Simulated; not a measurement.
# AlN (P6_3mc):C_N, thermodynamic levels from a 72-atom cell

Charge states of C_N in AlN (P6_3mc), set against the band edges. Model: a cell of 72 host atoms with 1 N taken out and 1 C put in.

Method: place-levels on HSE06 runs: charge-transition levels and formation energies with image-charge correction and potential alignment at the atomic sites; PAW set soft_1.

Most raw output is cut from this account.

In doubt: the hybrid run may have settled on a false gap or state (in some of the runs), so the values of those runs are not to be relied on.

## (1) Starting point

The cell holds 72 atoms: 36 Al, 35 N and 1 C. Its edges and angles: a = 9.341 Å, b = 9.341 Å, c = 9.967 Å, α = 90.0°, β = 90.0°, γ = 120.0°. It derives from AlN (space group P6_3mc). Nearest the centre at fractional (0.556, 0.444, 0.440): C35 at 0.00 Å, Al26 at 1.89 Å, Al58 at 1.89 Å, Al34 at 1.89 Å, Al33 at 1.90 Å, N28 at 3.07 Å, N32 at 3.07 Å, N60 at 3.07 Å.

Screening for the image-charge correction: ε∞ = (4.49, 4.49, 4.72), ε0 = (8.15, 8.15, 9.65), computed on the host (DFPT, PBEsol, on the r2SCAN cell), and a cell off the functional's own equilibrium shifts the ionic part.

The cell's shortest repeat is 9.3 Å.

## (2) Charge states

A transition level is the Fermi level at which two charge states cost the same, so each charge needs its own total energy, at its own relaxed structure.

Random displacements of about 0.04 Å break the site symmetry at the start, so that the relaxation can reach a distorted minimum if there is one. Forces are taken at one point at (¼, ¼, ¼). The cell holds 1 electron more than the neutral one, with a uniform background that keeps it neutral on the whole.

One state's input; the others differ in charge, spin, start and seed, and in occupations where the table says so.

qm1.relax/input.yaml reads:

```yaml
crystal:
  lattice:
    - [3.11360731, 3.0e-08, 0.0]
    - [-1.55680368, 2.69646302, 0.0]
    - [0.0, 0.0, 4.98367666]
  atoms:
    - { symbol: Al, position: [0.666667, 0.333333, 0.499034] }
    - { symbol: Al, position: [0.333333, 0.666667, 0.999034] }
    - { symbol: "N", position: [0.666667, 0.333333, 0.880966] }
    - { symbol: "N", position: [0.333333, 0.666667, 0.380966] }
  supercell: [3, 3, 2]
  defects: [{ substitution: { at: 34, symbol: C } }]
total_charge: -1
basis:
  ecutwfc: 420
  xc_grid: 2
hamiltonian:
  xc: pbesol
  pseudopotentials: { kind: paw, paw: { folder: soft_1 }, xc_functional: pbe }
kpoints:
  mp_grid: { grid: [1, 1, 1], shift: [0.25, 0.25, 0.25] }
scf:
  occupations: { method: fixed }
  max_iter: 60
output:
  forces: true
  charged_corrections:
    epsilon: [4.49, 4.49, 4.72]
    static_epsilon: [8.15, 8.15, 9.65]
    defect_position: [0.555556, 0.444444, 0.440482]
relax:
  f_tol: 0.02
  max_steps: 60
  random_displacement: { amplitude: 0.04, seed: 2830 }
checkpoint:
  write: "../qm1.relax.run"
  compress: false
  write_wavefunctions: true
  write_every: 100000
```

On the command line:

```bash
dft run input.yaml --threads 8 --pin off --max-ram 18841MiB --backend cpu --events-out ev --progress --plain --runs-dir out
```

Exact exchange opens the gap and lessens the self-interaction that spreads bound carriers; this run is a single point, since a relaxation would cost many times more.

The run of this state that the levels use, under HSE06:

qm1.hyb/input.yaml reads:

```yaml
crystal:
  checkpoint: "../qm1.relax.run"
  host: checkpoint
total_charge: -1
basis:
  ecutwfc: 420
  xc_grid: 2
hamiltonian:
  xc: hse06
  pseudopotentials: { kind: paw, paw: { folder: soft_1 } }
kpoints:
  mp_grid: { grid: [1, 1, 1] }
scf:
  occupations: { method: fixed }
  max_iter: 60
output:
  forces: true
  charged_corrections:
    epsilon: [4.49, 4.49, 4.72]
    static_epsilon: [8.15, 8.15, 9.65]
    defect_position: [0.555556, 0.444444, 0.440482]
  eigenvalues: true
  eigenstates: { localisation: true }
  populations: true
checkpoint:
  read: "../qm1.relax.run"
  write: "../qm1.hyb.run"
  compress: false
  write_wavefunctions: false
  write_every: 100000
```

Relaxations under PBEsol at one point at (¼, ¼, ¼); times on 8 threads of Arm Neoverse V2, shared host:

```tsv
charge	moment (μB)	occupations	outcome	steps	largest displacement against the far atoms (Å)	time
−1	0	fixed	converged	5	0.07	15 s
0	1	fixed	converged	7	0.08	47 s
```

Single points under HSE06 at the zone centre alone; times on 8 threads of Arm Neoverse V2, shared host:

```tsv
charge	moment (μB)	occupations	outcome	time
−1	0	fixed	converged	30 s
0	1	fixed	converged	97 s
```

Distances (Å) from C35 to the nearest atoms after relaxation with PBEsol:

```tsv
charge	moment (μB)	1.	2.	3.	4.	5.	6.
−1	0	Al 1.89	Al 1.89	Al 1.89	Al 1.91	Al 2.99	N 3.09
0	1	Al 1.92	Al 1.93	Al 1.93	Al 2.02	Al 2.97	N 3.02
```

## (3) place-levels, PBEsol, the zone centre alone

PBEsol on the same structure is run to see how far the result rests on the functional, though not on the errors that semilocal functionals share.

qm1.gamma/input.yaml reads:

```yaml
crystal:
  checkpoint: "../qm1.relax.run"
  host: checkpoint
total_charge: -1
basis:
  ecutwfc: 420
  xc_grid: 2
hamiltonian:
  xc: pbesol
  pseudopotentials: { kind: paw, paw: { folder: soft_1 }, xc_functional: pbe }
kpoints:
  mp_grid: { grid: [1, 1, 1] }
scf:
  occupations: { method: fixed }
  max_iter: 60
output:
  forces: true
  charged_corrections:
    epsilon: [4.49, 4.49, 4.72]
    static_epsilon: [8.15, 8.15, 9.65]
    defect_position: [0.555556, 0.444444, 0.440482]
  eigenvalues: true
checkpoint:
  read: "../qm1.relax.run"
  write: "../qm1.gamma.run"
  compress: false
  write_wavefunctions: false
  write_every: 100000
```

It took 2.7 s on 8 threads of Arm Neoverse V2, shared host; peak memory 0.86 GiB; 17 s of CPU time.

levels.gamma.yaml reads:

```yaml
host:
  run: host.gamma.run
states: [qm1.gamma.run, q0_M1.gamma.run]
geometry_from:
  qm1.gamma.run: qm1.relax.run
  q0_M1.gamma.run: q0_M1.relax.run
  host.gamma.run: host.relax.run
chemical_potentials:
  "N":
    energy: -378.476431
    dataset: "<sha256 of the dataset>"
  C:
    energy: -246.668769
    dataset: "<sha256 of the dataset>"
```

On the command line:

```bash
dft place-levels levels.gamma.yaml -- --threads 8 --pin off --max-ram 18841MiB
```

It took 0.13 s on 8 threads.

Under PBEsol the gap is 4.08 eV, (0/−1) 0.90 eV.

## (4) place-levels, PBEsol, one point at (¼, ¼, ¼)

The energy is taken again at one point at (¼, ¼, ¼), on the same structure.

qm1.quarter/input.yaml, as its differences from qm1.gamma/input.yaml of step 3:

```diff
@@ -11,3 +11,3 @@
 kpoints:
-  mp_grid: { grid: [1, 1, 1] }
+  mp_grid: { grid: [1, 1, 1], shift: [0.25, 0.25, 0.25] }
 scf:
@@ -22,5 +22,7 @@
   eigenvalues: true
+  eigenstates: { localisation: true }
+  populations: true
 checkpoint:
   read: "../qm1.relax.run"
-  write: "../qm1.gamma.run"
+  write: "../qm1.quarter.run"
   compress: false
```

It took 3.5 s on 8 threads; peak memory 1.2 GiB.

levels.quarter.yaml reads:

```yaml
host:
  run: host.quarter.run
states: [qm1.quarter.run, q0_M1.quarter.run]
geometry_from:
  qm1.quarter.run: qm1.relax.run
  q0_M1.quarter.run: q0_M1.relax.run
  host.quarter.run: host.relax.run
chemical_potentials:
  "N":
    energy: -378.476431
    dataset: "<sha256 of the dataset>"
  C:
    energy: -246.668769
    dataset: "<sha256 of the dataset>"
```

On the command line:

```bash
dft place-levels levels.quarter.yaml -- --threads 8 --pin off --max-ram 18841MiB
```

Elapsed: 0.13 s, on 8 threads.

Under PBEsol the gap is 4.11 eV, (0/−1) 0.90 eV; the stage before (PBEsol, at other k-points) gave a gap of 4.08 eV and levels within 0.00 eV of these.

## (5) place-levels, PBEsol, a 2×2×2 shifted mesh

The energy is taken again at a 2×2×2 shifted mesh, on the same structure.

qm1.mesh/input.yaml, as its differences from qm1.quarter/input.yaml of step 4:

```diff
@@ -11,3 +11,3 @@
 kpoints:
-  mp_grid: { grid: [1, 1, 1], shift: [0.25, 0.25, 0.25] }
+  mp_grid: { grid: [2, 2, 2], shift: [0.5, 0.5, 0.5] }
 scf:
@@ -22,7 +22,5 @@
   eigenvalues: true
-  eigenstates: { localisation: true }
-  populations: true
 checkpoint:
   read: "../qm1.relax.run"
-  write: "../qm1.quarter.run"
+  write: "../qm1.mesh.run"
   compress: false
```

Elapsed: 17 s, on 8 threads; peak memory 3.1 GiB; 2.2 min of CPU time.

levels.mesh.yaml reads:

```yaml
host:
  run: host.mesh.run
states: [qm1.mesh.run, q0_M1.mesh.run]
geometry_from:
  qm1.mesh.run: qm1.relax.run
  q0_M1.mesh.run: q0_M1.relax.run
  host.mesh.run: host.relax.run
chemical_potentials:
  "N":
    energy: -378.476431
    dataset: "<sha256 of the dataset>"
  C:
    energy: -246.668769
    dataset: "<sha256 of the dataset>"
```

On the command line:

```bash
dft place-levels levels.mesh.yaml -- --threads 8 --pin off --max-ram 18841MiB
```

It took 0.13 s on 8 threads.

Under PBEsol the gap is 4.10 eV, (0/−1) 0.89 eV; the stage before (PBEsol, at other k-points) gave a gap of 4.11 eV and levels within 0.01 eV of these.

## (6) Levels against the band edges, HSE06

A charged cell interacts with its images and the background, and its potential has another zero than the host's. place-levels removes the first by a point-charge model, screened by the static dielectric constant since the ions have relaxed around the charge, and the second by comparing potentials at atoms far from the defect.

The host is a run of the defect-free crystal in the same cutoffs, grids and k-points, so that basis and sampling errors cancel in part in the differences. The host is run in a cell of 36 atoms on a matching mesh. Its band edges are searched through the zone by a band path, so the gap is smaller than, or equal to, that on the mesh. Chemical potentials are energies per atom of N (N2 molecule) and C (diamond), run with the same functional and cutoff. Carbon is taken as diamond, which semilocal functionals can put about 0.1 eV an atom over graphite.

levels.hyb.yaml reads:

```yaml
host:
  run: host.hyb.run
states: [qm1.hyb.run, q0_M1.hyb.run]
geometry_from:
  qm1.hyb.run: qm1.relax.run
  q0_M1.hyb.run: q0_M1.relax.run
  host.hyb.run: host.relax.run
chemical_potentials:
  "N":
    energy: -383.845817
    dataset: "<sha256 of the dataset>"
  C:
    energy: -250.883537
    dataset: "<sha256 of the dataset>"
```

On the command line:

```bash
dft place-levels levels.hyb.yaml -- --threads 8 --pin off --max-ram 18841MiB
```

Elapsed: 0.14 s, on 8 threads.

Under HSE06 the gap is 5.55 eV, (0/−1) 1.65 eV; the stage before (PBEsol, at other k-points) gave a gap of 4.10 eV and levels within 0.76 eV of these.

Levels between the charges placed, in eV above the valence top:

```tsv
	gap (eV)	(0/−1)
HSE06	5.55	1.65
```

Corrections by state:

```tsv
charge	moment (μB)	image terms and alignment (eV)	band filling (eV)	ε used	over the lowest of its charge, as the program ranks them, band filling apart (eV)
0	1.0	0.000	-	-	0.000
−1	0.0	0.260	-	principal values (8.15, 8.15, 9.65)	0.000
```

From the program's caveats on the states, each cut to its opening words:

- charge 0 (1 μB), −1: its energy less the host's errs by more the larger the cell: their exchange is not summed between the same points
- charge 0 (1 μB), −1: its only k-point is the zone centre, where a defect's energies can be off by tenths of an eV or more
- charge 0 (1 μB): flagged: stability check not made
- charge −1: how wide its charge is, is not read beside other atoms or cores, and a band state would take no correction

Chemical potentials of the elements' reference phases, run alike. Formation energy by charge state (elemental references; gap 5.55 eV):

```tsv
charge	at valence top (eV)	at conduction bottom (eV)	correction included (eV)
0	5.09	5.09	0.00
−1	6.74	1.19	0.26
```

```json
{"Fermi level (eV)": "0.00", "lowest formation energy (eV)": "5.09"}
{"Fermi level (eV)": "0.50", "lowest formation energy (eV)": "5.09"}
{"Fermi level (eV)": "1.01", "lowest formation energy (eV)": "5.09"}
{"Fermi level (eV)": "1.51", "lowest formation energy (eV)": "5.09"}
{"Fermi level (eV)": "2.02", "lowest formation energy (eV)": "4.73"}
{"Fermi level (eV)": "2.52", "lowest formation energy (eV)": "4.22"}
{"Fermi level (eV)": "3.03", "lowest formation energy (eV)": "3.71"}
{"Fermi level (eV)": "3.53", "lowest formation energy (eV)": "3.21"}
{"Fermi level (eV)": "4.04", "lowest formation energy (eV)": "2.71"}
{"Fermi level (eV)": "4.54", "lowest formation energy (eV)": "2.20"}
{"Fermi level (eV)": "5.05", "lowest formation energy (eV)": "1.70"}
{"Fermi level (eV)": "5.55", "lowest formation energy (eV)": "1.19"}
```

## (7) Levels against the band edges, HSE06

qm1.hybq/input.yaml reads:

```yaml
crystal:
  checkpoint: "../qm1.relax.run"
  host: checkpoint
total_charge: -1
basis:
  ecutwfc: 420
  xc_grid: 2
hamiltonian:
  xc: hse06
  pseudopotentials: { kind: paw, paw: { folder: soft_1 } }
kpoints:
  mp_grid: { grid: [1, 1, 1], shift: [0.25, 0.25, 0.25] }
scf:
  occupations: { method: fixed }
  max_iter: 60
output:
  forces: true
  charged_corrections:
    epsilon: [4.49, 4.49, 4.72]
    static_epsilon: [8.15, 8.15, 9.65]
    defect_position: [0.555556, 0.444444, 0.440482]
  eigenvalues: true
checkpoint:
  read: "../qm1.relax.run"
  write: "../qm1.hybq.run"
  compress: false
  write_wavefunctions: false
  write_every: 100000
```

Elapsed: 60 s, on 8 threads; peak memory 2.1 GiB; 7.5 min of CPU time.

levels.hybq.yaml reads:

```yaml
host:
  run: host.hybq.run
  levels_from: { run: edges.hybq.run }
states: [qm1.hybq.run, q0_M1.hybq.run]
geometry_from:
  qm1.hybq.run: qm1.relax.run
  q0_M1.hybq.run: q0_M1.relax.run
  host.hybq.run: host.relax.run
chemical_potentials:
  "N":
    energy: -383.845817
    dataset: "<sha256 of the dataset>"
  C:
    energy: -250.883537
    dataset: "<sha256 of the dataset>"
```

On the command line:

```bash
dft place-levels levels.hybq.yaml -- --threads 8 --pin off --max-ram 18841MiB
```

Run time: 0.12 s. Hardware: 8 threads.

The program refused the input before any cycle.

The program's message: “Error: host: (host) mesh that the exchange of the run that gives the edges (the host's, or that of levels_from where one is named) is summed over does not fold onto the defect's, so that its edges are …”

## (8) The ladder

Levels between neighbouring charges, in eV above each run's own valence top:

```tsv
	gap (eV)	(0/−1)	CPU time a state at this stage (restarts are quicker than cold starts)
PBEsol, zone centre alone	4.08	0.90	29 s
PBEsol, (¼, ¼, ¼)	4.11	0.90	46 s
PBEsol, 2×2×2 shifted mesh	4.10	0.89	3.4 min
HSE06 on PBEsol structures, zone centre alone	5.55	1.65	7.5 min
```

## (9) What came out

| Item | Value |
| --- | --- |
| gap of the host | 5.55 eV (HSE06) |
| level (0/minus 1) | 1.65 eV above the valence top |
| lowest of the charges placed, just above the valence top (0.02 eV) | 0 |
| lowest of the charges placed, just below the conduction bottom (0.02 eV) | −1 |
| lowest formation energy at mid-gap of the charges run, elemental references | 3.97 eV |

What this shows: Of the charges placed (−1 and 0), the lowest changes at 1.65 eV (0/−1) above the valence top, in a gap of 5.55 eV. Charges above 0 and below −1 were not placed, so these runs say nothing of levels that involve them. States placed: 0 at 1 μB; −1 at 0 μB. Other spin states or structures, where not listed, weren't placed. C is taken at its element; compounds, which aren't counted here, bound the chemical potentials and would shift these formation energies. Levels were also placed, and are left out here, under HSE06 at 1x1x1 shifted 0.25 0.25 0.25, since its band edges were read on a mesh that can miss them. At these k-points the host's energy lies 0.048 eV an atom over its dense-mesh value, so formation energies, which change the electron count of bands, can be off by tenths of an eV. Keep in mind: sampling at the zone centre alone can move energies of charged and open-shell states by tenths of an eV or more in cells of this size; where a gas molecule sets a chemical potential or the host's formation energy, its binding is uncorrected; the structures are those of PBEsol; force components of up to 0.50 eV/Å remain in a run at the final settings.

[Logs are printed without paths, hosts, clocks, repeated set-up lines and the standing remarks that a program may print on its own settings, such as how far it seeks lower states.]

[Hosts, paths, dates, database ids (printed as entryN), source tags and the programs' standing remarks are cut or masked in the printed files.]

[Where a table of states has a column of steps, it counts the stored structures, which are thinned; the runs took as many ionic steps or more.]

[A defect's name tells the site on which it was built; relaxed atoms can leave that site.]

[For some hosts the program warned that the k-mesh of the response run may be too coarse for force constants and the static dielectric constant; such warnings are not shown here.]
